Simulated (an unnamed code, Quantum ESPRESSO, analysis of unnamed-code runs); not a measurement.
# A hop of Na in Na2CrO4 (Cmcm), charge −1 (Quantum ESPRESSO)

How high is the barrier when Na changes place in Na2CrO4 (Cmcm)? The case: V_Na hop (3.8 Å), charge −1, in a cell of 56 host atoms with 1 Na taken out.

Main program and level: Quantum ESPRESSO 7.5; Quantum ESPRESSO plane-wave DFT, PBEsol, GBRV 1.5 PBEsol potentials; nudged elastic band between two relaxed defect structures at fixed charge in a uniform background.

Most raw output is cut from this account.

## 1. Set-up

The cell holds 55 atoms: 15 Na, 8 Cr and 32 O. Its edges and angles: a = 11.628 Å, b = 9.203 Å, c = 10.917 Å, α = 70.0°, β = 48.1°, γ = 61.9°. It derives from Na2CrO4 (space group Cmcm). Nearest the centre at fractional (0.359, 0.516, 0.734): O53 at 1.66 Å, Na9 at 1.84 Å, O37 at 2.13 Å, O31 at 2.52 Å, O43 at 2.73 Å, Cr21 at 2.87 Å, Cr20 at 2.98 Å, O24 at 3.05 Å. The cell carries charge −1.

The cell's shortest repeat is 9.2 Å.

## 2. Relaxation of the start point, charge −1

The ends come first: from an unrelaxed start the top is counted from too high an energy, and the barrier comes out too low. Quantum ESPRESSO starts from the structure that the unnamed code relaxed. The charge of −1 is set by the electron count, and a uniform background keeps the cell neutral.

pw.in reads:

```
&CONTROL
  calculation = 'relax'
  prefix = 'pwscf'
  outdir = './tmp'
  pseudo_dir = './pseudo'
  tprnfor = .true.
  disk_io = 'low'
  nstep = 70
  forc_conv_thr = 0.00078
  etot_conv_thr = 0.0001
/
&SYSTEM
  ibrav = 0
  nat = 55
  ntyp = 3
  ecutwfc = 40
  ecutrho = 324
  nbnd = 224
  occupations = 'fixed'
  tot_charge = -1
  nosym = .true.
/
&ELECTRONS
  conv_thr = 6d-08
  electron_maxstep = 100
  mixing_beta = 0.5
/
&IONS
  ion_dynamics = 'bfgs'
/
ATOMIC_SPECIES
Na    22.9898 na_pbesol_v1.5.uspp.F.UPF
Cr    51.9961 cr_pbesol_v1.5.uspp.F.UPF
O     15.9990 o_pbesol_v1.2.uspp.F.UPF
CELL_PARAMETERS angstrom
   0.0000000000    9.2109227732    7.0964825921
   5.8593077484    0.0000000000    7.0964825921
   5.8593077484    9.2109227732    0.0000000000
ATOMIC_POSITIONS crystal
Na     0.0315985298    0.2177080101    0.2829987501
Na     0.0326246597    0.2185360903    0.7821552800
Na     0.5312226795    0.7166270001    0.2835382302
Na     0.5318616794    0.7175758603    0.7832277502
Na     0.4596491997    0.2899395401    0.2295487301
Na     0.9653713694    0.7843896301    0.2158863902
Na     0.9798469592    0.7696512703    0.7089327502
Na     0.2483902796    0.7537854601    0.2457074202
[... 43 atom lines left out ...]
O      0.2356598497    0.5141906301    0.2213106501
O      0.2282975295    0.5216337902    0.7124914801
O      0.7391101997    0.0108185201    0.2179167500
O      0.7525955295   -0.0028977797    0.7189944800
K_POINTS crystal
1
0.25 0.25 0.25 1.0
```

Run with:

```console
$ OMP_NUM_THREADS=1 mpirun -n 16 pw.x -in pw.in > pw.out
```

Run time: 5.1 min. Hardware: 16 MPI ranks of Arm Neoverse N1, shared host; peak memory 3.4 GiB.

Hardly anything moved in the relaxation; the energy changed by under 0.2 meV an atom.

Neighbours of Na9 at the end:

```
atom  distance (Å)
 O37         2.353
 O53         2.374
 O29         2.386
 O43         2.388
 O49         2.433
 O47         2.445
 Na4         3.380
 Na7         3.394
```

This step gave:

- highest filled level: 2.584 eV
- lowest empty level: 5.415 eV
- r.m.s. move of the farther half of the atoms: 0.05303 Å
- largest move from the ideal geometry of this structure, a common shift of the far atoms taken out: 0.1650 Å

The relaxation gained 0.003 eV and ended with a largest force component of 0.015 eV/Å.

## 3. Relaxation of the end point, charge −1

The end point is relaxed in the same cell and settings, so that the two energies compare. It starts from the unnamed code's end point.

pw.in reads:

```
&CONTROL
  calculation = 'relax'
  prefix = 'pwscf'
  outdir = './tmp'
  pseudo_dir = './pseudo'
  tprnfor = .true.
  disk_io = 'low'
  nstep = 70
  forc_conv_thr = 0.00078
  etot_conv_thr = 0.0001
/
&SYSTEM
  ibrav = 0
  nat = 55
  ntyp = 3
  ecutwfc = 40
  ecutrho = 324
  nbnd = 224
  occupations = 'fixed'
  tot_charge = -1
  nosym = .true.
/
&ELECTRONS
  conv_thr = 6d-08
  electron_maxstep = 100
  mixing_beta = 0.5
/
&IONS
  ion_dynamics = 'bfgs'
/
ATOMIC_SPECIES
Na    22.9898 na_pbesol_v1.5.uspp.F.UPF
Cr    51.9961 cr_pbesol_v1.5.uspp.F.UPF
O     15.9990 o_pbesol_v1.2.uspp.F.UPF
CELL_PARAMETERS angstrom
   0.0000000000    9.2109227732    7.0964825921
   5.8593077484    0.0000000000    7.0964825921
   5.8593077484    9.2109227732    0.0000000000
ATOMIC_POSITIONS crystal
Na     0.0301905098    0.2141087601    0.2872887401
Na     0.0443221197    0.1894428003    0.7765463200
[... 1 atom line left out ...]
Na     0.5130767294    0.7230414803    0.7793645802
[... 4 atom lines left out ...]
Na     0.4500472695    0.3158423602    0.7274574201
[... 2 atom lines left out ...]
Na    -0.0053286401    0.4991916100    0.0032634801
[... 5 atom lines left out ...]
Cr     0.7079032495    0.5534876302    0.4416372401
[... 1 atom line left out ...]
Cr     0.2994979998    0.4426934000    0.0566677801
Cr     0.2964076896    0.4410382702    0.5541049301
[... 2 atom lines left out ...]
O      0.1540398198    0.3998715700    0.0995611901
[... 6 atom lines left out ...]
O      0.6627900195    0.4116383302    0.5914434801
[... 5 atom lines left out ...]
O      0.3390764294    0.5847524403    0.9110214701
[... 5 atom lines left out ...]
O      0.5480008194    0.7244501402    0.5040509602
O      0.4697101196    0.2815188402    0.4914639801
[... 8 atom lines left out ...]
O      0.2234472895    0.5035082902    0.7248117401
[... 1 atom line left out ...]
O      0.7458764495    0.0062270103    0.7209364800
K_POINTS crystal
1
0.25 0.25 0.25 1.0
```

Run time: 4.8 min. Hardware: 16 MPI ranks; peak memory 3.2 GiB.

No atom moved by 0.005 Å in the relaxation.

Neighbours of Na9 at the end:

```
atom  distance (Å)
 O31         2.312
 O33         2.331
 O53         2.390
 O44         2.548
 O45         2.937
 O37         2.954
Cr21         3.032
Cr20         3.143
 O24         3.146
```

This step gave:

| Item | Value |
| --- | --- |
| highest filled level | 2.608 eV |
| lowest empty level | 5.467 eV |
| r.m.s. move of the farther half of the atoms | 0.08450 Å |
| largest move from the ideal geometry of this structure, a common shift of the far atoms taken out | 0.2907 Å |

The relaxation gained 0.003 eV and ended with a largest force component of 0.018 eV/Å. The end lies 0.369 eV above the start.

## 4. Nudged elastic band, charge −1

5 movable images are laid between the ends on the band that the unnamed code converged, shifted to this program's ends. Each image feels the true force across the path and a spring force along it. The highest image is set to climb to the top of the path.

This step: Quantum ESPRESSO plane-wave DFT, PBEsol, GBRV 1.5 PBEsol potentials; nudged elastic band between two relaxed defect structures at fixed charge in a uniform background.

neb.in reads:

```
BEGIN
BEGIN_PATH_INPUT
&PATH
  restart_mode = 'from_scratch'
  string_method = 'neb'
  nstep_path = 45
  ds = 1.5
  opt_scheme = 'broyden'
  num_of_images = 7
  k_max = 0.3
  k_min = 0.2
  CI_scheme = 'auto'
  path_thr = 0.05
/
END_PATH_INPUT
BEGIN_ENGINE_INPUT
&CONTROL
  prefix = 'pwscf'
  outdir = './tmp'
  pseudo_dir = './pseudo'
  disk_io = 'low'
/
&SYSTEM
  ibrav = 0
  nat = 55
  ntyp = 3
  ecutwfc = 40
  ecutrho = 324
  nbnd = 224
  occupations = 'fixed'
  tot_charge = -1
  nosym = .true.
/
&ELECTRONS
  conv_thr = 6d-08
  electron_maxstep = 100
  mixing_beta = 0.5
/
ATOMIC_SPECIES
Na    22.9898 na_pbesol_v1.5.uspp.F.UPF
Cr    51.9961 cr_pbesol_v1.5.uspp.F.UPF
O     15.9990 o_pbesol_v1.2.uspp.F.UPF
CELL_PARAMETERS angstrom
   0.0000000000    9.2109227732    7.0964825921
   5.8593077484    0.0000000000    7.0964825921
   5.8593077484    9.2109227732    0.0000000000
BEGIN_POSITIONS
FIRST_IMAGE
ATOMIC_POSITIONS crystal
Na     0.0316240158    0.2176877806    0.2830140290
Na     0.0326215259    0.2185665765    0.7821190805
Na     0.5312012663    0.7166305121    0.2835281499
Na     0.5318842828    0.7175565437    0.7832395862
Na     0.4596036769    0.2899846365    0.2296132670
Na     0.9653695482    0.7843976618    0.2158711153
Na     0.9799120865    0.7695874414    0.7088969640
Na     0.2484217812    0.7538188109    0.2456724059
Na     0.2558263281    0.7409863953    0.7482714802
Na     0.7454322567    0.2513443735    0.2586893776
Na     0.7413949407    0.2474679261    0.7520408607
Na     0.0088058607    0.4937954454   -0.0045305027
Na    -0.0042731893    0.5010976890    0.4982651475
Na     0.5019254680    0.0083004300   -0.0085284047
Na     0.4981116197    0.0039047653    0.5059351556
Cr     0.1980230181    0.0513903204    0.4480711680
Cr     0.1946961520    0.0493064743    0.9500116911
Cr     0.7002418942    0.5550727765    0.4444843236
Cr     0.6982440690    0.5514046581    0.9481483117
Cr     0.3038373976    0.4457581585    0.0540269966
Cr     0.2966737836    0.4527713900    0.5465246419
Cr     0.8011938410    0.9483499327    0.0509731501
Cr     0.8041586628    0.9452184705    0.5534785484
O      0.1589797373    0.4022481732    0.0965569934
O      0.1500637651    0.4110163155    0.5893614229
O      0.6555828228    0.9062387248    0.0935973124
O      0.6580731393    0.9029644263    0.5972246735
O      0.1498186416    0.9035816396    0.0957616671
O      0.1582090762    0.9045978405    0.5918805091
O      0.6553971408    0.4076375506    0.0949750011
O      0.6641363022    0.4115407894    0.5880624602
O      0.3425244396    0.0935636881    0.4074970337
O      0.3391694143    0.0846574650    0.9128149843
O      0.8465095086    0.5995927950    0.3988697923
O      0.8456113818    0.5906578461    0.9047401383
O      0.3393491134    0.5985632712    0.4001841686
O      0.3474491378    0.5903633599    0.9079332440
O      0.8466287619    0.0909312332    0.4084777886
O      0.8438407949    0.0934087090    0.9053282189
O      0.0283510022    0.2188963274    0.0121544369
O      0.0296392691    0.2175712874    0.5120302497
O      0.5324669779    0.7201776864    0.0094175781
O      0.5310378495    0.7217674872    0.5091252447
O      0.4628167488    0.2860231163    0.4776990316
O      0.4696717306    0.2798421994    1.0023842489
O      0.9716929992    0.7775337279    0.4851686101
O      0.9683424013    0.7808613411    0.9889712816
O      0.2610302347    0.9905239903    0.2797644912
O      0.2582750523    0.9878594923    0.7810279249
O      0.7615246818    0.4905147376    0.2781908983
O      0.7587952433    0.4878220969    0.7824312493
O      0.2355476104    0.5142981544    0.2215116011
O      0.2282176469    0.5217333809    0.7127106575
O      0.7390027033    0.0109280855    0.2181305541
O      0.7525485997   -0.0028457884    0.7191977767
INTERMEDIATE_IMAGE
ATOMIC_POSITIONS crystal
Na     0.0443752408    0.2113937082    0.2744185154
Na     0.0482233519    0.1935099053    0.7723474470
[... 53 atom lines left out ...]
INTERMEDIATE_IMAGE
ATOMIC_POSITIONS crystal
Na     0.0474166889    0.2085237310    0.2711827411
Na     0.0525704932    0.1850925539    0.7703784454
[... 53 atom lines left out ...]
INTERMEDIATE_IMAGE
ATOMIC_POSITIONS crystal
Na     0.0460431843    0.2071187947    0.2723687493
Na     0.0528705427    0.1827583392    0.7706626457
[... 53 atom lines left out ...]
INTERMEDIATE_IMAGE
ATOMIC_POSITIONS crystal
Na     0.0405326571    0.2071757077    0.2784081134
Na     0.0521504879    0.1828454907    0.7708643460
[... 53 atom lines left out ...]
INTERMEDIATE_IMAGE
ATOMIC_POSITIONS crystal
Na     0.0347888951    0.2091979379    0.2836745212
Na     0.0512324764    0.1835425345    0.7705644524
[... 53 atom lines left out ...]
LAST_IMAGE
ATOMIC_POSITIONS crystal
Na     0.0301654890    0.2141294693    0.2872914118
Na     0.0443052813    0.1894348775    0.7765325706
[... 6 atom lines left out ...]
Na     0.4500536285    0.3158708405    0.7274727852
[... 2 atom lines left out ...]
Na    -0.0053287503    0.4991649858    0.0032779888
[... 5 atom lines left out ...]
Cr     0.7078833242    0.5535122839    0.4416260221
[... 1 atom line left out ...]
Cr     0.2994973515    0.4426843499    0.0566791975
Cr     0.2964265982    0.4410287033    0.5541170941
[... 2 atom lines left out ...]
O      0.1538641474    0.3998719160    0.0995761706
[... 6 atom lines left out ...]
O      0.6628013849    0.4114695199    0.5915747173
[... 5 atom lines left out ...]
O      0.3390103151    0.5849286140    0.9108368207
[... 5 atom lines left out ...]
O      0.5477250018    0.7246520559    0.5042320996
O      0.4699409026    0.2813219819    0.4913938903
[... 2 atom lines left out ...]
O      0.9508088477    0.7752213787    1.0011825836
[... 5 atom lines left out ...]
O      0.2233534557    0.5036899301    0.7249975248
[... 1 atom line left out ...]
O      0.7458332853    0.0063036710    0.7211204033
END_POSITIONS
K_POINTS crystal
1
0.25 0.25 0.25 1.0
END_ENGINE_INPUT
END
```

Run with:

```console
$ OMP_NUM_THREADS=1 mpirun -n 16 neb.x -ni 4 -inp neb.in > neb.out
```

It took 77 min on 16 MPI ranks; peak memory 9.1 GiB; 21 h of CPU time.

Images along the path:

```
image  path (Å)  energy (eV)      Na9: x, y, z (Å)
    0     0.000       0.0000   8.726, 9.249, 7.074
    1     0.873       0.1716   8.260, 9.507, 6.936
    2     1.596       0.4693   7.731, 9.868, 6.758
    3     2.219       0.5990  7.307, 10.170, 6.529
    4     2.829       0.6174  6.949, 10.420, 6.208
    5     3.546       0.4633  6.574, 10.670, 5.738
    6     4.311       0.3688  6.113, 10.846, 5.435
```

This step gave:

```
barrier forward  : 0.6174 eV
barrier backward : 0.2486 eV
end less start   : 0.3688 eV
hop length       : 3.473 Å
```

The band met its tolerance of 0.05 eV/Å after 6 iterations, with image 4 on top (the start counts as 0). Na9, which moves farthest between the ends, has 6 O at 2.35 to 2.44 Å nearest at the start and 3 O at 2.19 to 2.27 Å at the top.

## 5. Outcome

| Property | Result |
| --- | --- |
| barrier forward | 0.62 eV |
| barrier backward | 0.25 eV |
| end less start | 0.37 eV |
| hop length | 3.47 Å |
| band iterations, as the log counts them | 6 |

**Reading.** The top of the band lies 0.62 eV above the start and 0.25 eV above the end. The ends differ by 0.37 eV, so they aren't like places or like states; the smaller barrier is only the way out of the higher one. With an assumed prefactor of 1e13 per second it gives one hop a second along this one path at about 240 K; whether such hops link up through the crystal wasn't checked. At the top Na9 stands 2.19 Å from its nearest O, 0.16 Å closer than at the start. The order of the top as a saddle was not checked for all atoms, so a bent path could be lower. No image-charge correction is applied; it largely cancels along a path if the charge stays localised alike. Keep in mind: one k-point off the zone centre stands for the whole zone.

[Logs are printed without paths, hosts, clocks, repeated set-up lines and the standing remarks that a program may print on its own settings, such as how far it seeks lower states.]

[Hosts, paths, dates, database ids (printed as entryN), source tags and the programs' standing remarks are cut or masked in the printed files.]
